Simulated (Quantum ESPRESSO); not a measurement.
**Carriers in Si**

How do electrons and holes move in Si? Find the band edges, their curvature and the transport coefficients against doping.

Method: DFT PBEsol, scalar-relativistic, plane waves, GBRV ultrasoft pseudopotentials, in Quantum ESPRESSO 7.5.

**What experiment says.**

“Enhanced near-infrared absorber: two-step fabricated structured black silicon and its device application” (2018, pmc:6179974) reports for Si, diamond cubic, by absorptance spectroscopy with Tauc analysis (unstructured n-type silicon wafer, reference for black silicon, 300 K): band gap (indirect optical gap from Tauc plot of Kubelka-Munk function) 1.12 eV [Extrapolated Tauc tangent of Kubelka-Munk function at room temperature; phonon-assisted …].

Most raw output is cut from this account.

## Step 1: Set-up

The structure is cubic, space group Fd-3m (No. 227). The conventional cell has a = 5.431 Å, b = 5.431 Å, c = 5.431 Å, α = 90.00°, β = 90.00°, γ = 90.00°. Nearest to Si lie 4 Si at 2.35 Å.

## Step 2: A first look on a coarse mesh

A cheap first run: it tells metal from semiconductor and sets the mesh and the occupations of what follows.

The input, probe.in:

```
 &control
    calculation='scf',
    prefix='x',
    outdir='./tmp',
    pseudo_dir='./pseudo',
    tprnfor=.true.,
    tstress=.true.,
    verbosity='high',
 /
 &system
    ibrav=0,
    nat=2,
    ntyp=1,
    ecutwfc=40.0,
    ecutrho=240.0,
    occupations='smearing',
    smearing='gaussian',
    degauss=0.01,
 /
 &electrons
    conv_thr=1.0d-07,
    mixing_beta=0.7,
    electron_maxstep=100,
 /
ATOMIC_SPECIES
 Si     28.0850  Si.upf
CELL_PARAMETERS angstrom
     0.000000000    2.715500000    2.715500000
     2.715500000    0.000000000    2.715500000
     2.715500000    2.715500000    0.000000000
ATOMIC_POSITIONS crystal
 Si     0.000000000   0.000000000   0.000000000
 Si     0.250000000   0.250000000   0.250000000
K_POINTS automatic
 6 6 6 0 0 0
```

On the command line:

```bash
> OMP_NUM_THREADS=1 mpirun -n 4 pw.x -nk 4 -in probe.in > probe.out
```

Wall time 1.6 s (4 MPI ranks of Arm Neoverse V1, shared host); peak memory 0.08 GiB; 6 s of CPU time.

This step gave:

```yaml
free_energy: -260.1152 eV
energy_per_atom: -130.0576 eV
volume_per_atom: 20.02 Å³
pressure: 0.132 GPa
gap_on_the_ground_state_mesh: 0.5940 eV
```

The cell starts near rest (0.1 GPa), and the mesh shows a gap of 0.59 eV.

## Step 3: Relaxing the structure

Band edges move by tens of meV for each per cent of volume, so cell and ions are relaxed before anything is read from the bands.

The input, relax.in:

```
 &control
    calculation='vc-relax',
    prefix='x',
    outdir='./tmp',
    pseudo_dir='./pseudo',
    tprnfor=.true.,
    tstress=.true.,
    forc_conv_thr=2.0d-05,
    etot_conv_thr=1.0d-07,
    nstep=40,
 /
 &system
    ibrav=0,
    nat=2,
    ntyp=1,
    ecutwfc=40.0,
    ecutrho=240.0,
    occupations='fixed',
    nbnd=6,
 /
 &electrons
    conv_thr=1.0d-11,
    mixing_beta=0.7,
    electron_maxstep=100,
 /
 &ions
 /
 &cell
    press_conv_thr=0.1,
 /
ATOMIC_SPECIES
 Si     28.0850  Si.upf
CELL_PARAMETERS angstrom
     0.000000000    2.715500000    2.715500000
     2.715500000    0.000000000    2.715500000
     2.715500000    2.715500000    0.000000000
ATOMIC_POSITIONS crystal
 Si     0.000000000   0.000000000   0.000000000
 Si     0.250000000   0.250000000   0.250000000
K_POINTS automatic
 10 10 10 0 0 0
```

On the command line:

```bash
> OMP_NUM_THREADS=1 mpirun -n 4 pw.x -nk 4 -in relax.in > relax.out
```

It took 6.8 s on 4 MPI ranks; peak memory 0.08 GiB.

Little changed from the start: no atom moved by 0.005 Å and no cell edge by 0.1 %.

Numbers from this step:

```yaml
free_energy: -260.1401 eV
energy_per_atom: -130.0701 eV
volume_per_atom: 20.04 Å³
pressure: 0 GPa
gap_on_the_ground_state_mesh: 0.4761 eV
```

## Step 4: Ground state

The self-consistent density of the unstrained cell, on which its band runs build.

The input, scf.in:

```
 &control
    calculation='scf',
    prefix='x',
    outdir='./tmp',
    pseudo_dir='./pseudo',
    tprnfor=.true.,
    tstress=.true.,
 /
 &system
    ibrav=0,
    nat=2,
    ntyp=1,
    ecutwfc=40.0,
    ecutrho=240.0,
    occupations='fixed',
    nbnd=6,
 /
 &electrons
    conv_thr=1.0d-12,
    mixing_beta=0.7,
    electron_maxstep=100,
 /
ATOMIC_SPECIES
 Si     28.0850  Si.upf
CELL_PARAMETERS angstrom
     0.000000000    2.716060276    2.716060276
     2.716060276    0.000000000    2.716060276
     2.716060276    2.716060276    0.000000000
ATOMIC_POSITIONS crystal
 Si     0.000000000   0.000000000   0.000000000
 Si     0.250000000   0.250000000   0.250000000
K_POINTS automatic
 10 10 10 0 0 0
```

On the command line:

```bash
> OMP_NUM_THREADS=1 mpirun -n 4 pw.x -nk 4 -in scf.in > scf.out
```

The job ended after 2.6 s (4 MPI ranks; peak memory 0.08 GiB).

At this level the gap is 0.48 eV on the k-mesh of the self-consistent run, which can miss the band edges.

## Step 5: Bands over the whole zone

Transport needs the bands over the whole zone. They are solved at fixed density on 18×18×18 points, with empty bands.

The input, nscf.in:

```
 &control
  verbosity = 'high'
    calculation='nscf',
    prefix='x',
    outdir='./tmp',
    pseudo_dir='./pseudo',
 /
 &system
  nbnd = 12
    ibrav=0,
    nat=2,
    ntyp=1,
    ecutwfc=40.0,
    ecutrho=240.0,
    occupations='fixed',
 /
 &electrons
  diago_full_acc = .true.
  diago_thr_init = 1.0d-9
    conv_thr=1.0d-12,
    mixing_beta=0.7,
    electron_maxstep=100,
 /
ATOMIC_SPECIES
 Si     28.0850  Si.upf
CELL_PARAMETERS angstrom
     0.000000000    2.716060276    2.716060276
     2.716060276    0.000000000    2.716060276
     2.716060276    2.716060276    0.000000000
ATOMIC_POSITIONS crystal
 Si     0.000000000   0.000000000   0.000000000
 Si     0.250000000   0.250000000   0.250000000
K_POINTS automatic
 18 18 18 0 0 0
```

On the command line:

```bash
> OMP_NUM_THREADS=1 mpirun -n 4 pw.x -nk 4 -in nscf.in > nscf.out
```

Elapsed: 8.4 s, on 4 MPI ranks; peak memory 0.08 GiB.

This step gave:

```
gap on the band mesh : 0.4761 eV
```

## Step 6: Bands along a path

Eigenvalues along a path through the zone show the dispersion between the points of the mesh.

A path through the symmetry points, for the eye.

bands.in, as its differences from nscf.in of step 5:

```diff
@@ -2,3 +2,3 @@
   verbosity = 'high'
-    calculation='nscf',
+    calculation='bands',
     prefix='x',
@@ -32,3 +32,12 @@
  Si     0.250000000   0.250000000   0.250000000
-K_POINTS automatic
- 18 18 18 0 0 0
+K_POINTS crystal
+ 50
+   0.000000000  0.000000000  0.000000000 1
+   0.062500000  0.000000000  0.062500000 1
+   0.125000000  0.000000000  0.125000000 1
+   0.187500000  0.000000000  0.187500000 1
+   0.250000000  0.000000000  0.250000000 1
+   0.312500000  0.000000000  0.312500000 1
+   0.375000000  0.000000000  0.375000000 1
+   0.437500000  0.000000000  0.437500000 1
+      [... 42 more points cut here ...]
```

On the command line:

```bash
> OMP_NUM_THREADS=1 mpirun -n 4 pw.x -nk 4 -in bands.in > bands.out
```

Elapsed: 3 s, on 4 MPI ranks; peak memory 0.08 GiB; 12 s of CPU time.

The electronic bands at the labelled points (eV, zero at the Fermi or highest occupied level of the dense run; v1 is the highest filled band, c1 the lowest empty one):

| point | v3 | v2 | v1 | c1 | c2 | c3 | c4 |
| --- | --- | --- | --- | --- | --- | --- | --- |
| Γ | 0.00 | 0.00 | 0.00 | 2.52 | 2.52 | 2.52 | 3.30 |
| halfway | -3.52 | -1.91 | -1.91 | 1.04 | 3.03 | 5.72 | 5.72 |
| X | -7.83 | -2.87 | -2.87 | 0.60 | 0.60 | 10.05 | 10.05 |
| halfway | -7.68 | -3.57 | -2.76 | 0.73 | 1.76 | 9.00 | 9.38 |
| U | -7.24 | -4.36 | -2.44 | 1.10 | 4.05 | 7.42 | 7.95 |
| jump to K | -7.24 | -4.36 | -2.44 | 1.10 | 4.05 | 7.42 | 7.95 |
| halfway | -4.21 | -2.82 | -0.74 | 2.91 | 3.78 | 4.06 | 5.61 |
| Γ | 0.00 | 0.00 | 0.00 | 2.52 | 2.52 | 2.52 | 3.30 |
| halfway | -3.95 | -0.77 | -0.77 | 1.96 | 3.46 | 3.46 | 6.83 |
| L | -7.01 | -1.20 | -1.20 | 1.46 | 3.28 | 3.28 | 7.52 |
| halfway | -6.81 | -3.49 | -2.18 | 3.00 | 3.05 | 5.86 | 7.04 |
| W | -7.66 | -3.90 | -3.90 | 4.18 | 4.18 | 4.94 | 4.94 |
| halfway | -7.75 | -3.46 | -3.46 | 1.88 | 1.88 | 7.78 | 7.78 |
| X | -7.83 | -2.87 | -2.87 | 0.60 | 0.60 | 10.05 | 10.05 |

The path shows an indirect gap of 0.47 eV (valence top at Γ, conduction bottom between Γ and X). The least direct gap is 2.52 eV.

## Step 7: Search between mesh points

An extremum need not lie on a mesh point. Small steps around each candidate give slope and curvature, and a Newton step moves towards the true extremum.

The input, bands.in:

```
 &control
  verbosity = 'high'
    calculation='bands',
    prefix='x',
    outdir='./tmp',
    pseudo_dir='./pseudo',
 /
 &system
  nbnd = 12
    ibrav=0,
    nat=2,
    ntyp=1,
    ecutwfc=40.0,
    ecutrho=240.0,
    occupations='fixed',
 /
 &electrons
  diago_full_acc = .true.
  diago_thr_init = 1.0d-9
    conv_thr=1.0d-12,
    mixing_beta=0.7,
    electron_maxstep=100,
 /
ATOMIC_SPECIES
 Si     28.0850  Si.upf
CELL_PARAMETERS angstrom
     0.000000000    2.716060276    2.716060276
     2.716060276    0.000000000    2.716060276
     2.716060276    2.716060276    0.000000000
ATOMIC_POSITIONS crystal
 Si     0.000000000   0.000000000   0.000000000
 Si     0.250000000   0.250000000   0.250000000
K_POINTS crystal
 19
   0.000000000  0.444444444  0.444444444 1
   0.000000000  0.468500706  0.468500706 1
   0.024056261  0.444444444  0.468500706 1
   0.024056261  0.468500706  0.444444444 1
   0.017010345  0.461454790  0.478465135 1
  -0.017010345  0.461454790  0.444444444 1
   0.017010345  0.478465135  0.461454790 1
  -0.017010345  0.444444444  0.461454790 1
   0.034020691  0.461454790  0.461454790 1
   0.000000000  0.427434099  0.461454790 1
   0.000000000  0.420388183  0.420388183 1
  -0.024056261  0.444444444  0.420388183 1
  -0.024056261  0.420388183  0.444444444 1
  -0.017010345  0.427434099  0.410423754 1
   0.017010345  0.427434099  0.444444444 1
  -0.017010345  0.410423754  0.427434099 1
   0.017010345  0.444444444  0.427434099 1
  -0.034020691  0.427434099  0.427434099 1
   0.000000000  0.461454790  0.427434099 1
```

It took 1.6 s on 4 MPI ranks; peak memory 0.08 GiB; 6 s of CPU time.

## Step 8: Search between mesh points

The input, bands.in:

```
 &control
  verbosity = 'high'
    calculation='bands',
    prefix='x',
    outdir='./tmp',
    pseudo_dir='./pseudo',
 /
 &system
  nbnd = 12
    ibrav=0,
    nat=2,
    ntyp=1,
    ecutwfc=40.0,
    ecutrho=240.0,
    occupations='fixed',
 /
 &electrons
  diago_full_acc = .true.
  diago_thr_init = 1.0d-9
    conv_thr=1.0d-12,
    mixing_beta=0.7,
    electron_maxstep=100,
 /
ATOMIC_SPECIES
 Si     28.0850  Si.upf
CELL_PARAMETERS angstrom
     0.000000000    2.716060276    2.716060276
     2.716060276    0.000000000    2.716060276
     2.716060276    2.716060276    0.000000000
ATOMIC_POSITIONS crystal
 Si     0.000000000   0.000000000   0.000000000
 Si     0.250000000   0.250000000   0.250000000
K_POINTS crystal
 19
   0.000000000  0.425271625  0.425271625 1
   0.000000000  0.433290379  0.433290379 1
   0.008018754  0.425271625  0.433290379 1
   0.008018754  0.433290379  0.425271625 1
   0.005670115  0.430941740  0.436611855 1
  -0.005670115  0.430941740  0.425271625 1
   0.005670115  0.436611855  0.430941740 1
  -0.005670115  0.425271625  0.430941740 1
   0.011340230  0.430941740  0.430941740 1
   0.000000000  0.419601510  0.430941740 1
   0.000000000  0.417252871  0.417252871 1
  -0.008018754  0.425271625  0.417252871 1
  -0.008018754  0.417252871  0.425271625 1
  -0.005670115  0.419601510  0.413931395 1
   0.005670115  0.419601510  0.425271625 1
  -0.005670115  0.413931395  0.419601510 1
   0.005670115  0.425271625  0.419601510 1
  -0.011340230  0.419601510  0.419601510 1
   0.000000000  0.430941740  0.419601510 1
```

It took 1.6 s on 4 MPI ranks; peak memory 0.09 GiB; 5.9 s of CPU time.

## Step 9: Effective masses

Central differences along 13 directions give the curvature at each extremum. Two step lengths are used, which the caption names.

The input, bands.in:

```
 &control
  verbosity = 'high'
    calculation='bands',
    prefix='x',
    outdir='./tmp',
    pseudo_dir='./pseudo',
 /
 &system
  nbnd = 12
    ibrav=0,
    nat=2,
    ntyp=1,
    ecutwfc=40.0,
    ecutrho=240.0,
    occupations='fixed',
 /
 &electrons
  diago_full_acc = .true.
  diago_thr_init = 1.0d-9
    conv_thr=1.0d-12,
    mixing_beta=0.7,
    electron_maxstep=100,
 /
ATOMIC_SPECIES
 Si     28.0850  Si.upf
CELL_PARAMETERS angstrom
     0.000000000    2.716060276    2.716060276
     2.716060276    0.000000000    2.716060276
     2.716060276    2.716060276    0.000000000
ATOMIC_POSITIONS crystal
 Si     0.000000000   0.000000000   0.000000000
 Si     0.250000000   0.250000000   0.250000000
K_POINTS crystal
 159
   0.000000000  0.422441539  0.422441539 1
   0.000000000  0.439732516  0.439732516 1
   0.017290977  0.422441539  0.439732516 1
   0.017290977  0.439732516  0.422441539 1
   0.012226567  0.434668106  0.446894673 1
  -0.012226567  0.434668106  0.422441539 1
   0.012226567  0.446894673  0.434668106 1
  -0.012226567  0.422441539  0.434668106 1
      [... 151 more points cut here ...]
```

Wall time 7.5 s (4 MPI ranks); peak memory 0.09 GiB.

This step gave:

```yaml
gap: 0.4655 eV
least_direct_gap_at_the_extrema: 2.521 eV
```

Principal masses from central differences at 0.008 and 0.03 1/Å; none where several bands meet, where no mass tensor could be fitted or where the gap at the point is too small for a parabola; 0.04 and 0.08 1/Å away from Γ, extrapolated to zero step, since the plane-wave count jumps with k. Band extrema:

| band | point | k1 | k2 | k3 | valleys in the zone | degeneracy | E - E_VBM (eV) | direct gap there (eV) | m1 (m_e) | m2 (m_e) | m3 (m_e) | DOS mass of one valley (m_e) | conductivity mass (m_e) | non-parabolicity (1/eV) |
| --- | --- | --- | --- | --- | --- | --- | --- | --- | --- | --- | --- | --- | --- | --- |
| conduction | Γ-X 0.84 | 0 | 0.4224 | 0.4224 | 6 | 1 | 0.4655 | 3.242 | 0.189 | 0.189 | 0.941 | 0.323 | 0.258 | - |
| conduction | L | 0 | 0 | 0.5 | 4 | 1 | 1.462 | 2.666 | 0.125 | 0.125 | 1.82 | 0.306 | 0.182 | - |
| valence | Γ | 0 | 0 | 0 | 1 | 3 | 0 | 2.521 | - | - | - | - | - | - |

Cartesian directions of the cell. Directional masses, by row:

| band | point | branch from the edge | offset from the edge (eV) | m along 100 (m_e) | m along 010 (m_e) | m along 001 (m_e) | m along 110 (m_e) | m along 101 (m_e) | m along 011 (m_e) | m along 111 (m_e) |
| --- | --- | --- | --- | --- | --- | --- | --- | --- | --- | --- |
| conduction | Γ-X 0.84 | 1 | 0 | 0.947 | 0.189 | 0.189 | 0.315 | 0.315 | 0.189 | 0.257 |
| conduction | L | 1 | 0 | 0.182 | 0.182 | 0.182 | 0.331 | 0.126 | 0.126 | 0.14 |
| valence | Γ | 1 | 0 | 0.26 | 0.26 | 0.26 | 2.7 | 2.7 | 2.7 | 0.656 |
| valence | Γ | 2 | 0 | 0.26 | 0.26 | 0.26 | 0.26 | 0.26 | 0.26 | 0.656 |
| valence | Γ | 3 | 0 | 0.166 | 0.166 | 0.166 | 0.105 | 0.105 | 0.105 | 0.0936 |

The band alignment (eV, zero at the valence-band maximum):

|  | energy (eV) |
| --- | --- |
| conduction Γ-X 0.84 | 0.47 |
| conduction L | 1.46 |
| valence Γ | 0.00 |
| valence Γ | 0.00 |
| valence Γ | 0.00 |

The refined gap is 0.466 eV, 11 meV under the value on the ground-state mesh, which misses an extremum. The valence top is threefold here, which spin–orbit coupling would split.

(Continued in part 2 of 2.)

[Launcher and loader lines and one remark on files are left out of these logs.]

[Logs are printed without paths, hosts, clocks, repeated set-up lines and the standing remarks that a program may print on its own settings, such as how far it seeks lower states.]

[Hosts, paths, dates, database ids (printed as entryN), source tags and the programs' standing remarks are cut or masked in the printed files.]
